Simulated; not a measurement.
Computed results, one entry a study.

```
λ, α²F and ρ(T) of MnGe (P2_13)
1.0
     4.67835    0.00000    0.00000
     0.00000    4.67835    0.00000
     0.00000    0.00000    4.67835
Mn Ge
4 4
Direct
  0.63735 0.13735 0.36265
  0.13735 0.36265 0.63735
  0.36265 0.63735 0.13735
  0.86265 0.86265 0.86265
  0.34324 0.84324 0.65676
  0.84324 0.65676 0.34324
  0.65676 0.34324 0.84324
  0.15676 0.15676 0.15676
# method: DFT PBEsol, scalar-relativistic, plane waves, PAW; PAW set soft_1
# program: unnamed code
# settings of one run: cutoff 420 eV, 6×6×6 k-mesh, Gaussian occupations, smearing width 0.15 eV, collinear spin, 12×12×12 scattering mesh, 2×2×2 q-mesh, PAW set soft 1, starting moments 2.06 2.06 2.06 2.06 0 0 0 0 μB
# cost: 6 runs, 43 min in all on 8 threads of Arm Neoverse V2, shared host (the runs of this entry)
# notes: The run is spin-polarised, with a total moment of 7.27 μB a cell (absolute 8.48). The program’s warnings: phonon interpolation lacks quadrupole term. At 800 K the mean free path from ρℓ/ρ falls to about 0.72 nm in the direction where it is shortest, a few atomic spacings, where real metals begin to saturate below the Boltzmann values. In the run quoted no mode is imaginary at the wavevectors of the 2×2×2 mesh; wavevectors off that mesh are interpolated. Only scattering by harmonic phonons counts; impurities, grain boundaries, magnons and spin disorder and thermal expansion are left out. [rest of the remark cut]
# run: PBEsol, q 2×2×2, k 6×6×6, scattering 12×12×12 (scattering mesh 12×12×12)
# coupling constant λ: spin up: 0.827; spin down: 0.390
# log mean phonon energy ħω_log: spin up: 19.3 meV; spin down: 20.9 meV
# states at the Fermi level: spin up: 4.52 states/eV/spin/cell; spin down: 2.16 states/eV/spin/cell
# resistivity at 300 K: 83.8 μΩ cm
# Drude plasma energy: spin up: 1.45 eV; spin down: 2.07 eV
# resistivity times mean free path: 16.8 × 10⁻¹⁶ Ω m²
# Hall coefficient at 300 K: -9.2 × 10⁻¹¹ m³/C
# change between its two finest scattering meshes: λ 9 %, resistivity at 300 K 2 %
# time of that run: 18 min
```

[Logs are printed without paths, hosts, clocks, repeated set-up lines and the standing remarks that a program may print on its own settings, such as how far it seeks lower states.]

[Hosts, paths, dates, database ids (printed as entryN), source tags and the programs' standing remarks are cut or masked in the printed files.]
